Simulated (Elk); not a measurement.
# Ca2Ge (Fm-3m): optical spectra by all-electron TDDFT kernels and BSE

Aim: the absorption spectrum of Ca2Ge (Fm-3m) from independent particles, RPA, two TDDFT kernels and the Bethe-Salpeter equation.

Method: LDA with a scissors shift, linear response and BSE, all-electron APW+lo, in Elk 11.2.3 (patched build).

### 1. Starting point

Symmetry: Fm-3m, No. 225, cubic system. Conventional cell: a = 7.187 Å, b = 7.187 Å, c = 7.187 Å, α = 90.00°, β = 90.00°, γ = 90.00°. Nearest to Ca lie 4 Ge at 3.11 Å. Ge has 8 Ca at 3.11 Å nearest. Farther neighbours are not listed.

The cell and positions are those that the Materials Project relaxed with its own functionals (PBE, PBE+U or r2SCAN), kept fixed.

### 2. Ground state

elk.in reads:

```
tasks
  0

xctype
  3

rgkmax
  8.5

gmaxvr
  18.0

lmaxapw
  10

lmaxo
  8

nxlo
  2

lorbcnd
  .true.

autolinengy
  .true.

tshift
  .false.

ngridk
  6 6 6

swidth
  0.0005

maxscl
  80

sppath
  './'

avec
  -0.0000000000 6.7911188463 6.7911188463
  6.7911188463 -0.0000000000 6.7911188463
  6.7911188463 6.7911188463 -0.0000000000

atoms
  2
  'Ca.in'
  2
  0.7500000000 0.7500000000 0.7500000000
  0.2500000000 0.2500000000 0.2500000000
  'Ge.in'
  1
  0.0000000000 0.0000000000 0.0000000000
```

Command:

```
OMP_NUM_THREADS=4 elk > log
```

Numbers of over 12 decimals in the logs are rounded to 6 here.

The log of the run:

```text
┌─────────────────────────┐
│ Elk code version 11.2.3 │
└─────────────────────────┘

All units are atomic (Hartree, Bohr, etc.)

┌─────────────────────────────────────────────────┐
│ Ground-state run starting from atomic densities │
└─────────────────────────────────────────────────┘

Lattice vectors :
  -0.000000000       6.791118846       6.791118846
   6.791118846      -0.000000000       6.791118846
   6.791118846       6.791118846      -0.000000000

Reciprocal lattice vectors :
 -0.4626031034      0.4626031034      0.4626031034
  0.4626031034     -0.4626031034      0.4626031034
  0.4626031034      0.4626031034     -0.4626031034

Unit cell volume      :    626.4032294
Brillouin zone volume :   0.3959912749

Muffin-tin inner radius fraction :   0.1000000000E-01

Nuclei treated as point charges

Species : 1 (Ca)
 parameters loaded from : Ca.in
 name : calcium
 nuclear charge    :   -20.00000000
 electronic charge :    20.00000000
 atomic mass :    73057.72475
 muffin-tin radius :    2.400000000
 number of radial points in muffin-tin :    497
 inner part over the whole radius :   0.9816249601E-02
 number on inner part of muffin-tin    :    349
 approximate nuclear radius :   0.6614485811E-04
 number of mesh points to nuclear radius :    161
 atomic positions (lattice), magnetic fields (Cartesian) :
  1 :  -0.25000000 -0.25000000 -0.25000000    0.00000000  0.00000000  0.00000000
  2 :   0.25000000  0.25000000  0.25000000    0.00000000  0.00000000  0.00000000

Species : 2 (Ge)
 parameters loaded from : Ge.in
 name : germanium
 nuclear charge    :   -32.00000000
 electronic charge :    32.00000000
 atomic mass :    132414.6196
 muffin-tin radius :    2.400000000
 number of radial points in muffin-tin :    497
 inner part over the whole radius :   0.9750779914E-02
 number on inner part of muffin-tin    :    351
 approximate nuclear radius :   0.7637961215E-04
 number of mesh points to nuclear radius :    170
 atomic positions (lattice), magnetic fields (Cartesian) :
  1 :   0.00000000  0.00000000  0.00000000    0.00000000  0.00000000  0.00000000

Total number of atoms per unit cell :    3
Total muffin-tin volume :    173.7175074
 ratio of muffin-tin to unit cell volume :   0.2773253700

Spin treatment :
 spin-unpolarised

Number of Bravais lattice symmetries :   48
Number of crystal symmetries         :   48
Crystal has inversion symmetry
Real symmetric eigensolver will be used

k-point grid :      6     6     6
k-point offset :    0.000000000       0.000000000       0.000000000
k-point set is reduced with full crystal symmetry group
Total number of k-points :       16

Muffin-tin radius times maximum |G+k| :    8.500000000
 using average radius
Maximum |G+k| for APW functions       :    3.541666667
Maximum (1/2)|G+k|²                   :    6.271701389
Maximum |G| for potential and density :    18.00000000
[...]
Coulomb                     :     -6814.8146107277
 Coulomb potential           :     -5311.1464548245
 nuclear-nuclear             :     -415.52544837600
 electron-nuclear            :     -7495.1547348837
 Hartree                     :      1095.8655725320
 Madelung                    :     -4159.2413833154
 xc potential                :     -200.85608693153
 exchange                    :     -139.79383165616
 correlation                 :     -6.077864
 electron entropic           :    -0.11623553376228E-11
 total energy                :     -3454.2451777119

Difference between fixed linearisation and Fermi energies (dlefe) :  -0.9351693983E-01

Density of states at Fermi energy :   0.2000276066E-06
 (states/Hartree/unit cell)

Estimated indirect band gap :   0.5112736683E-01
 from k-point 13 to k-point 13
Estimated direct band gap   :   0.5112736683E-01
 at k-point 13

Charges :
 core                        :    38.00000000
 valence                     :    34.00000000
 interstitial                :    4.880678099
 muffin-tins (core leakage)
  species : 1 (Ca)
   atom 1                    :    18.10495021     ( -0.3473927608E-05)
   atom 2                    :    18.10495021     ( -0.3473927608E-05)
  species : 2 (Ge)
   atom 1                    :    30.90942149     (  0.3483325163E-03)
 total in muffin-tins        :    67.11932190
 total calculated charge     :    71.99966987
 total charge                :    72.00000000
 error                       :   0.3301324987E-03

[... loops left out ...]

┌──────────────────┐
│ Loop number : 15 │
└──────────────────┘

Energies :
 Fermi                       :     0.128574
 sum of occupied eigenvalues :     -1999.8045230698
 electron kinetic            :      3506.7165488450
 core electron kinetic       :      3258.9507830721
 Coulomb                     :     -6814.7210058162
 Coulomb potential           :     -5313.5219388898
 nuclear-nuclear             :     -415.52544837600
 electron-nuclear            :     -7492.6237351360
 Hartree                     :      1093.4281776958
 Madelung                    :     -4157.9600363713
 xc potential                :     -192.99913302492
 exchange                    :     -139.73354286353
 correlation                 :     -6.072910
 electron entropic           :    -0.26553695358550E-11
 total energy                :     -3453.8109096998

Difference between fixed linearisation and Fermi energies (dlefe) :  -0.9348782613E-01

Density of states at Fermi energy :   0.4837810290E-06
 (states/Hartree/unit cell)

Estimated indirect band gap :   0.2012117297E-01
 from k-point 13 to k-point 13
Estimated direct band gap   :   0.2012117297E-01
 at k-point 13

Charges :
 core                        :    38.00000000
 valence                     :    34.00000000
 interstitial                :    5.101099940
 muffin-tins (core leakage)
  species : 1 (Ca)
   atom 1                    :    18.15893073     ( -0.3473987421E-05)
   atom 2                    :    18.15893073     ( -0.3473987421E-05)
  species : 2 (Ge)
   atom 1                    :    30.58103861     (  0.3390505004E-03)
 total in muffin-tins        :    66.89890006
 total calculated charge     :    71.99967697
 total charge                :    72.00000000
 error                       :   0.3230288660E-03

┌──────────────────────────────┐
│ Self-consistent loop stopped │
└──────────────────────────────┘

Warning : core states of species 2 leak from the muffin-tin :   0.3390505004E-03

Wrote STATE.OUT
```

Run time: 21 s. Hardware: 4 threads of Arm Neoverse V1, shared host; peak memory 0.28 GiB.

Gap 0.55 eV, least direct gap 0.55 eV on this mesh.

### 3. TB09 potential

The TB09 potential is fitted to give wider gaps than a GGA at the cost of a density functional; the difference of the two least direct gaps sets the scissors shift.

Edit elk.in of step 2 so:

```diff
@@ -4,3 +4,3 @@
 xctype
-  3
+  100 208 12
 
@@ -18,9 +18,3 @@
 
-nxlo
-  2
-
 lorbcnd
-  .true.
-
-autolinengy
   .true.
@@ -37,3 +31,12 @@
 maxscl
-  80
+  35
+
+mixtype
+  3
+
+epspot
+  1.e-5
+
+epsengy
+  1.0
```

Command:

```
OMP_NUM_THREADS=4 elk > log
```

The log of the run:

```text
┌─────────────────────────┐
│ Elk code version 11.2.3 │
└─────────────────────────┘

All units are atomic (Hartree, Bohr, etc.)

┌─────────────────────────────────────────────────┐
│ Ground-state run starting from atomic densities │
└─────────────────────────────────────────────────┘

Lattice vectors :
  -0.000000000       6.791118846       6.791118846
   6.791118846      -0.000000000       6.791118846
   6.791118846       6.791118846      -0.000000000

Reciprocal lattice vectors :
 -0.4626031034      0.4626031034      0.4626031034
[...]
atom 1                    :    18.18827473     ( -0.2007499997E-06)
   atom 2                    :    18.18827473     ( -0.2007499997E-06)
  species : 2 (Ge)
   atom 1                    :    30.57755644     (  0.3084437208E-03)
 total in muffin-tins        :    66.95410589
 total calculated charge     :    71.99969817
 total charge                :    72.00000000
 error                       :   0.3018347982E-03

Tran-Blaha '09 constant c :    1.134926693

┌──────────────────────────────┐
│ Self-consistent loop stopped │
└──────────────────────────────┘

Warning : core states of species 2 leak from the muffin-tin :   0.3084437208E-03

Wrote STATE.OUT
[key lines of the parts left out:]
total energy                :     -3307.6580063122
```

The job ended after 89 s (4 threads; peak memory 0.34 GiB).

Gap 0.97 eV, least direct gap 0.97 eV on this mesh. The potential's own target was not met, but the gap had settled. The shift taken is 0.421 eV.

### 4. Shifted mesh for spectra

Spectra converge faster on a mesh shifted off the symmetry points, so the states are solved again there.

Edit elk.in of step 3 so:

```diff
@@ -4,3 +4,3 @@
 xctype
-  100 208 12
+  3
 
@@ -18,3 +18,9 @@
 
+nxlo
+  2
+
 lorbcnd
+  .true.
+
+autolinengy
   .true.
@@ -25,3 +31,3 @@
 ngridk
-  6 6 6
+  4 4 4
 
@@ -31,12 +37,9 @@
 maxscl
-  35
+  80
 
-mixtype
-  3
+vkloff
+  0.05 0.15 0.25
 
-epspot
-  1.e-5
-
-epsengy
-  1.0
+nempty
+  10
```

Command:

```
OMP_NUM_THREADS=4 elk > log
```

The log of the run:

```text
┌─────────────────────────┐
│ Elk code version 11.2.3 │
└─────────────────────────┘

All units are atomic (Hartree, Bohr, etc.)

┌─────────────────────────────────────────────────┐
│ Ground-state run starting from atomic densities │
└─────────────────────────────────────────────────┘

Lattice vectors :
  -0.000000000       6.791118846       6.791118846
   6.791118846      -0.000000000       6.791118846
   6.791118846       6.791118846      -0.000000000

Reciprocal lattice vectors :
 -0.4626031034      0.4626031034      0.4626031034
[...]
species : 1 (Ca)
   atom 1                    :    18.15958000     ( -0.3473987080E-05)
   atom 2                    :    18.15958000     ( -0.3473987080E-05)
  species : 2 (Ge)
   atom 1                    :    30.58174824     (  0.3390643979E-03)
 total in muffin-tins        :    66.90090825
 total calculated charge     :    71.99967966
 total charge                :    72.00000000
 error                       :   0.3203403494E-03

┌──────────────────────────────┐
│ Self-consistent loop stopped │
└──────────────────────────────┘

Warning : core states of species 2 leak from the muffin-tin :   0.3390643979E-03

Wrote STATE.OUT
[key lines of the parts left out:]
total energy                :     -3453.8106260109
```

Elapsed: 68 s, on 4 threads; peak memory 0.32 GiB.

Gap 0.61 eV, least direct gap 0.61 eV on this mesh.

### 5. Independent particles

The simplest spectrum: a sum over transitions, no local fields.

Edit elk.in of step 4 so:

```diff
@@ -1,3 +1,4 @@
 tasks
-  0
+  120
+  121
 
@@ -33,8 +34,2 @@
 
-swidth
-  0.0005
-
-maxscl
-  80
-
 vkloff
@@ -44,2 +39,20 @@
   10
+
+swidth
+  0.00551
+
+scissor
+  0.01549
+
+gmaxrf
+  2.5
+
+wplot
+  199 100 0
+  0.0 0.3664
+
+optcomp
+  1 1
+  2 2
+  3 3
```

Command:

```
OMP_NUM_THREADS=4 elk > log
```

The log of the run:

```text
┌─────────────────────────────────┐
│ Elk code version 11.2.3 started │
└─────────────────────────────────┘

┌────────────────────┐
│ Current task : 120 │
└────────────────────┘

Info(genpmat): 1 of 64 k-points
Info(genpmat): 2 of 64 k-points
[... further progress lines ...]

Info(writepmat):
 momentum matrix elements written to file PMAT.OUT

┌────────────────────┐
│ Current task : 121 │
└────────────────────┘
Info(dielectric): 1 of 64 k-points
Info(dielectric): 2 of 64 k-points
[... further progress lines ...]

Info(dielectric):
 dielectric tensor written to EPSILON_ij.OUT
 optical conductivity written to SIGMA_ij.OUT
 for components
  i = 1, j = 1
  i = 2, j = 2
  i = 3, j = 3

┌──────────────────┐
│ Elk code stopped │
└──────────────────┘
```

Wall time 3.4 s (4 threads); peak memory 0.21 GiB; 11 s of CPU time.

ε(0) = 13.86, tallest peak 18.0 at 3.11 eV.

### 6. RPA with local fields

Local fields come in through the Hartree kernel.

Edit elk.in of step 5 so:

```diff
@@ -1,4 +1,3 @@
 tasks
-  120
-  121
+  320
 
@@ -47,3 +46,3 @@
 gmaxrf
-  2.5
+  1.5
 
@@ -57,2 +56,5 @@
   3 3
+
+fxctype
+  1
```

Command:

```
OMP_NUM_THREADS=4 elk > log
```

The log of the run:

```text
┌─────────────────────────────────┐
│ Elk code version 11.2.3 started │
└─────────────────────────────────┘

┌────────────────────┐
│ Current task : 320 │
└────────────────────┘
Info(tddftlr): 1 of 64 k-points
Info(tddftlr): 2 of 64 k-points
[... further progress lines ...]

Info(tddftlr):
 Dielectric tensor written to EPSILON_TDDFT_ij.OUT
 Inverse written to EPSINV_TDDFT_ij.OUT
 Macroscopic part written to EPSM_TDDFT_ij.OUT
 for components
  i = 1, j = 1
  i = 2, j = 2
  i = 3, j = 3

 Faraday angle parameters Δδ and Δβ written to FARADAY.OUT
 MOKE Kerr angle written to KERR_TDDFT.OUT
 Magnetic linear dichroism (MLD) spectrum written to MLD.OUT

 Note that the q-vector is zero and therefore the head of the
 tensor is a 3 × 3 matrix and the wings are 3 × ngrf matrices

┌──────────────────┐
│ Elk code stopped │
└──────────────────┘
```

Wall time 18 s (4 threads); peak memory 0.25 GiB.

ε(0) = 11.51, tallest peak 14.9 at 3.11 eV.

### 7. Bootstrap kernel

The bootstrap kernel is long-ranged and tied to the screening, and can bind an exciton.

Edit elk.in of step 6 so:

```diff
@@ -58,3 +58,3 @@
 fxctype
-  1
+  210
```

Command:

```
OMP_NUM_THREADS=4 elk > log
```

The log of the run:

```text
┌─────────────────────────────────┐
│ Elk code version 11.2.3 started │
└─────────────────────────────────┘

┌────────────────────┐
│ Current task : 320 │
└────────────────────┘
Info(tddftlr): 1 of 64 k-points
Info(tddftlr): 2 of 64 k-points
[... further progress lines ...]
Info(tddftlr): done 10 bootstrap iterations
 head of matrix v⁻¹⸍² f_xc v⁻¹⸍² :   0.6626549209E-01
  multiplied by -4π gives α :  -0.8327167325

Info(tddftlr):
 Dielectric tensor written to EPSILON_TDDFT_ij.OUT
 Inverse written to EPSINV_TDDFT_ij.OUT
 Macroscopic part written to EPSM_TDDFT_ij.OUT
 for components
  i = 1, j = 1
  i = 2, j = 2
  i = 3, j = 3

 Faraday angle parameters Δδ and Δβ written to FARADAY.OUT
 MOKE Kerr angle written to KERR_TDDFT.OUT
 Magnetic linear dichroism (MLD) spectrum written to MLD.OUT

 Note that the q-vector is zero and therefore the head of the
 tensor is a 3 × 3 matrix and the wings are 3 × ngrf matrices

┌──────────────────┐
│ Elk code stopped │
└──────────────────┘
```

Elapsed: 18 s, on 4 threads; peak memory 0.25 GiB.

ε(0) = 12.15, tallest peak 16.0 at 3.11 eV.

### 8. Adiabatic LDA kernel

A local kernel lacks the 1/q² term that binds excitons in a solid.

Edit elk.in of step 7 so:

```diff
@@ -58,3 +58,3 @@
 fxctype
-  210
+  3
```

Command:

```
OMP_NUM_THREADS=4 elk > log
```

The log of the run:

```text
┌─────────────────────────────────┐
│ Elk code version 11.2.3 started │
└─────────────────────────────────┘

┌────────────────────┐
│ Current task : 320 │
└────────────────────┘
Info(tddftlr): 1 of 64 k-points
Info(tddftlr): 2 of 64 k-points
[... further progress lines ...]

Info(tddftlr):
 Dielectric tensor written to EPSILON_TDDFT_ij.OUT
 Inverse written to EPSINV_TDDFT_ij.OUT
 Macroscopic part written to EPSM_TDDFT_ij.OUT
 for components
  i = 1, j = 1
  i = 2, j = 2
  i = 3, j = 3

 Faraday angle parameters Δδ and Δβ written to FARADAY.OUT
 MOKE Kerr angle written to KERR_TDDFT.OUT
 Magnetic linear dichroism (MLD) spectrum written to MLD.OUT

 Note that the q-vector is zero and therefore the head of the
 tensor is a 3 × 3 matrix and the wings are 3 × ngrf matrices

┌──────────────────┐
│ Elk code stopped │
└──────────────────┘
```

The job ended after 23 s (4 threads; peak memory 0.25 GiB; 75 s of CPU time).

ε(0) = 12.01, tallest peak 15.9 at 3.11 eV.

### 9. Inverse dielectric matrix

The static inverse dielectric matrix screens the electron-hole attraction in the next steps.

Edit elk.in of step 8 so:

```diff
@@ -1,3 +1,3 @@
 tasks
-  320
+  180
 
@@ -46,3 +46,3 @@
 gmaxrf
-  1.5
+  2.5
 
@@ -56,5 +56,2 @@
   3 3
-
-fxctype
-  3
```

Command:

```
OMP_NUM_THREADS=4 elk > log
```

The log of the run:

```text
┌─────────────────────────────────┐
│ Elk code version 11.2.3 started │
└─────────────────────────────────┘

┌────────────────────┐
│ Current task : 180 │
└────────────────────┘

Info(epsinv): 1 of 8 q-points
Info(epsinv): 2 of 8 q-points
[... further progress lines ...]

Info(writeepsinv):
 inverse RPA dielectric function, ϵ⁻¹(G,G',q,w), written to EPSINV.OUT

┌──────────────────┐
│ Elk code stopped │
└──────────────────┘
```

Elapsed: 6.4 min, on 4 threads; peak memory 0.26 GiB; 25 min of CPU time.

### 10. BSE

Light makes an electron and a hole together. The Bethe-Salpeter equation adds their screened attraction and their exchange, in a window of bands around the gap.

Edit elk.in of step 9 so:

```diff
@@ -1,3 +1,5 @@
 tasks
-  180
+  185
+  186
+  187
 
@@ -57,2 +59,8 @@
 
+nvbse
+  4
+
+ncbse
+  4
+
 sppath
```

Command:

```
OMP_NUM_THREADS=4 elk > log
```

The log of the run:

```text
┌─────────────────────────────────┐
│ Elk code version 11.2.3 started │
└─────────────────────────────────┘

┌────────────────────┐
│ Current task : 185 │
└────────────────────┘

Info(writehmlbse): setting up BSE Hamiltonian matrix
Info(hmlxbse): 1 of 64 k-points
Info(hmlxbse): 2 of 64 k-points
[... further progress lines ...]

Info(writehmlbse): BSE Hamiltonian matrix written to HMLBSE.OUT

┌────────────────────┐
│ Current task : 186 │
└────────────────────┘
Info(writeevbse): diagonalising the BSE Hamiltonian matrix

Info(writeevbse):
 BSE eigenvectors and eigenvalues written to EVBSE.OUT
 BSE eigenvalues written to EIGVAL_BSE.OUT

┌────────────────────┐
│ Current task : 187 │
└────────────────────┘

Info(dielectric_bse):
 dielectric tensor written to EPSILON_BSE_ij.OUT
 for components
  i = 1, j = 1
  i = 2, j = 2
  i = 3, j = 3

┌──────────────────┐
│ Elk code stopped │
└──────────────────┘
```

The job ended after 2.8 min (4 threads; peak memory 0.3 GiB; 12 min of CPU time).

ε(0) = 12.74, tallest peak 18.6 at 2.91 eV; lowest state 0.856 eV.

The ε₂, BSE has structure finer than the step of the table below, so its rows give means over 0.25 eV, whole bins alone (the curve runs from 0 to 9.92 eV). Peaks (eV: height): 0.902: 9.06, 1.954: 13.7, 2.906: 18.6.

Broadening 0.15 eV; scissors 0.42 eV from TB09; shifted mesh; transition window only; mean of xx, yy and zz. Limits: finite bands, cutoff and mesh; exciton not shown settled in the k mesh. ε₂, BSE against photon energy; means over each step:

photon energy (eV), ε₂, BSE and a bar:
```
     0.25        0.5 #
     0.50        1.5 ###
     0.75        5.4 ##########
     1.00        7.2 #############
     1.25        6.6 ############
     1.50        9.5 ##################
     1.75       10.6 ####################
     2.00       12.7 ########################
     2.25        8.7 ################
     2.50        9.8 ##################
     2.75       15.6 #############################
     3.00       16.0 ##############################
     3.25       12.3 #######################
     3.50        8.5 ################
     3.75        5.4 ##########
     4.00        3.6 #######
     4.25        2.9 #####
     4.50        2.2 ####
     4.75        1.7 ###
     5.00        1.0 ##
     5.25        0.8 #
     5.50        0.8 #
     5.75        0.4 #
     6.00        0.2 
     6.25        0.2 
     6.50        0.1 
     6.75        0.1 
     7.00        0.1 
     7.25        0.1 
     7.50        0.1 
     7.75        0.2 
     8.00        0.3 
     8.25        0.2 
     8.50        0.1 
     8.75        0.1 
     9.00        0.1 
     9.25        0.2 
     9.50        0.2 
     9.75        0.2
```

[end of part 1 of 2]

[Paths, hosts, dates, memory and timing lines, banners, echoed tables and standing remarks are left out of the program output.]

[Logs are printed without paths, hosts, clocks, repeated set-up lines and the standing remarks that a program may print on its own settings, such as how far it seeks lower states.]

[Runs of the session that timed out or met a known fault of the program may be left out.]

[Hosts, paths, dates, database ids (printed as entryN), source tags and the programs' standing remarks are cut or masked in the printed files.]
